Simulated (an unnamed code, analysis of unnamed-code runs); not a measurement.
# Local vibrational mode of the Li vacancy with H in LiTaO3 (HSE06), part 2 of 2

How near does this set-up come to the measured local vibrational mode? Subject: Li vacancy with H in LiTaO3. Set-up: HSE06, 80-site cell, PBE lattice, 420 eV, k: the zone centre alone, relaxed with the hybrid. The model is a cell of 80 host atoms with 1 Li taken out and 1 H put in. The frequencies come from force constants among the defect atom and its neighbours, with the masses of the isotopes named. Exact exchange opens the gap, stiffens bonds and lessens the self-interaction error, at many times the cost.

unnamed code; HSE06, 80-site cell, PBE lattice, 420 eV, k: the zone centre alone, relaxed with the hybrid.

So far: Starting point; Relaxation, charge 0.

## 2. Relaxation, charge 0 (continued)

Level of this step: plane-wave PAW DFT, HSE06; relaxation of all atoms of a defect supercell (unnamed code).

Step by step:

```tsv
step	energy less that of the first step (eV)	largest force component (eV/Å)
1	0.0000	3.5644
2	-1.1092	1.6154
3	-1.2828	0.8029
4	-1.3909	0.2526
5	-1.4160	0.3096
6	-1.4257	0.2122
7	-1.4295	0.0426
8	-1.4295	0.0439
9	-1.4301	0.0478
10	-1.4298	0.0776
11	-1.4307	0.0246
12	-1.4309	0.0118
13	-1.4309	0.0053
```

Relaxation step 10 was tried and not accepted.

The atoms that moved most (Å, from the sites as typed, ahead of the random displacement):

```tsv
atom	dx	dy	dz	length
H80	0.065	0.031	0.257	0.267
Ta13	0.086	-0.136	0.083	0.181
O65	-0.047	0.126	0.033	0.139
O56	0.119	-0.043	0.037	0.132
Li1	-0.018	-0.119	-0.019	0.122
Li62	-0.013	0.001	0.100	0.101
Ta34	-0.047	0.029	-0.067	0.087
Li42	0.050	-0.003	-0.061	0.079
```

Neighbours of the ideal centre at the end:

```tsv
atom	distance (Å)
H80	1.147
O37	2.044
O56	2.205
O65	2.210
O60	2.336
O68	2.345
O39	2.350
Ta3	3.005
Ta64	3.026
Ta54	3.045
```

Neighbours of the added atoms: H80: O37 0.97, Ta13 2.60, O56 2.65 Å.

Read from the output:

* free energy: -189336.2221 eV

The relaxation ends 18 meV an atom lower than the displaced start, with a largest force component of 0.0053 eV/Å.

## 3. Local vibrational modes

A local mode lives on the defect and the atoms next to it, so only the sites listed in the input are displaced, which costs far fewer SCF runs than the whole cell would.

This step: plane-wave PAW DFT, HSE06; finite-displacement force constants among the atoms nearest to a defect, the others at rest.

Contents of modes/input.yaml:

```yaml
crystal:
  lattice:
    - [5.19154988, 2.99734268, 9.28150886]
    - [-5.19154988, 2.99734268, 9.28150886]
    - [0.0, -5.99468547, 9.28150882]
  atoms:
    - { symbol: Li, position: [0.349644618, 0.353125326, 0.371334727] }
    - { symbol: Li, position: [0.113194691, 0.105005614, 0.103022428] }
    - { symbol: Ta, position: [0.499458903, 0.499541726, 0.500254887] }
[... 30 atom lines left out ...]
    - { symbol: Ta, position: [0.244542365, 0.753481558, 0.744146395] }
[... 2 atom lines left out ...]
    - { symbol: O, position: [0.446508192, 0.637737247, 0.815242231] }
[... 1 atom line left out ...]
    - { symbol: O, position: [0.379535632, 0.690855525, 0.570131237] }
[... 14 atom lines left out ...]
    - { symbol: Ta, position: [0.745885697, 0.253255305, 0.746941231] }
[... 1 atom line left out ...]
    - { symbol: O, position: [0.829184158, 0.427962932, 0.642716537] }
[... 3 atom lines left out ...]
    - { symbol: O, position: [0.568017529, 0.382475262, 0.690666539] }
[... 3 atom lines left out ...]
    - { symbol: Ta, position: [0.746574438, 0.745415778, 0.254604485] }
    - { symbol: O, position: [0.640256023, 0.831501044, 0.427650864] }
[... 1 atom line left out ...]
    - { symbol: O, position: [0.936364308, 0.636317758, 0.323321064] }
    - { symbol: O, position: [0.689529739, 0.568259758, 0.381432324] }
[... 11 atom lines left out ...]
    - { symbol: H, position: [0.539797775, 0.628147693, 0.723405557] }
basis:
  ecutwfc: 420
  xc_grid: 2
hamiltonian:
  xc: hse06
kpoints:
  mp_grid: { grid: [1, 1, 1] }
scf:
  occupations: { method: fermi_dirac, width: 0.01 }
  max_iter: 120
output: {}
checkpoint:
  read: "../relax.run"
phonons:
  supercell: [1, 1, 1]
  displaced_sites: [36, 79]
```

The run is started by

```console
$ dft run input.yaml --threads 4 --pin off --max-ram 7536MiB --backend cpu --events-out ev --progress --plain --runs-dir out
```

Numbers of over 12 decimals in the logs are rounded to 6 here.

Log:

```text
[...]
Warning: basis.xc_grid 2: finite-displacement phonons take 3 at the least, and a number is run as typed, so the frequencies can be off [figures from the program's tests cut]. [...]
[...]
Crystal: 80 atoms, lattice volume = 866.569 Å³
Basis set: ecut = 420 eV, 16993 PW (Γ), exchange–correlation on 150×150×150 points (8 copies of the dense FFT grid, shifted against one another)
Bands: 351, of which v1, the nominal top of the filled ones, is band 271 counted from 1 (270 counted from 0)
Symmetry: 1 space group operations
k-points: 1
[...]
Stability of the state it starts from, as read at its close in the unpolarized treatment: not read, because the functional holds exact exchange (a hybrid, or Hartree-Fock), whose exchange loop this test does not read (fock_operator)
[...]
Frozen-core exchange: fock
[...]
max |Σ_I F_I| component: 6.65e-6 eV/Å
--- Band table (eV) ---
[...]
--- Phonons: 12 displaced members + reference (amplitude 0.0025 Å, Σ member SCF iterations 189) ---
  symmetry images taken by strict's conditions (phonons.symmetry_images: auto; settled by no image being taken that strict refuses)
  force constants formed among 2 of 80 sites (O 36, H 79); the other 78 at rest. The modes move the named sites alone.
  the frequencies, the zero-point energy and the sums are of the block with the acoustic sum rule laid on its rows. Row sums over every site: 1.0e-4 eV/Å² at the most
  transpose residual: 5.2e-4 eV/Å²
  largest component of a force at the reference: 3.2e-3 eV/Å on a named site, 5.3e-3 eV/Å on a site at rest
  frequencies among the named sites at Γ of the cell (cm⁻¹): 249.83 361.43 496.36 527.41 998.99 3758.24
  unstable modes among the named sites: 0
  frequencies as built, with no sum rule (cm⁻¹): 249.83 361.43 496.35 527.40 998.99 3758.24
  zero-point energy: 0.396269 eV/cell   skipped modes (ω ≤ 0): 0
  not written: the harmonic force-constant file, the file of eigenvectors (these modes' are written with the force constants), the density of states and the dispersion, which are of every site
[key lines of the parts left out:]
Free energy (F): -189336.222919 eV
Fermi energy:    8.896866 eV
```

It took 42 min on 4 threads of Arm Neoverse V1, shared host; peak memory 2.7 GiB; 2.7 h of CPU time.

Numbers from this step:

```
free energy : -189336.2229 eV
```

The modes with the largest weight on the probed atoms (the light atom of a pair), for the masses of each isotope. Modes of the displaced atoms (local only where they lie over the host's phonons):

```tsv
isotopes	mode (cm⁻¹)	share of the defect atoms
H	3758	0.942
H	999.1	0.926
H	527.4	0.864
D	2735	0.889
D	741.2	0.763
D	402.9	0.649
```

## 4. Results

```yaml
distance_from_the_defect_atom_to_its_nearest_neighbour: 0.966 Å
o_h_stretch_1h: 3759 cm⁻¹
time_of_the_whole_chain: 68 min on 4 threads
```

What this shows: O-H stretch, 1H: computed 3759 cm⁻¹, measured 3475 cm⁻¹; 284 cm⁻¹ (8 %) above the measurement. The computed value is harmonic, while the measured line is the anharmonic fundamental, which for X–H stretches usually lies a few per cent lower. Only the named neighbours move, so modes near the host's band are approximate. Limits: the zone centre alone is a coarse sampling for this cell.

[Logs are printed without paths, hosts, clocks, repeated set-up lines and the standing remarks that a program may print on its own settings, such as how far it seeks lower states.]

[Hosts, paths, dates, database ids (printed as entryN), source tags and the programs' standing remarks are cut or masked in the printed files.]

[For some hosts the program warned that the k-mesh of the response run may be too coarse for force constants and the static dielectric constant; such warnings are not shown here.]
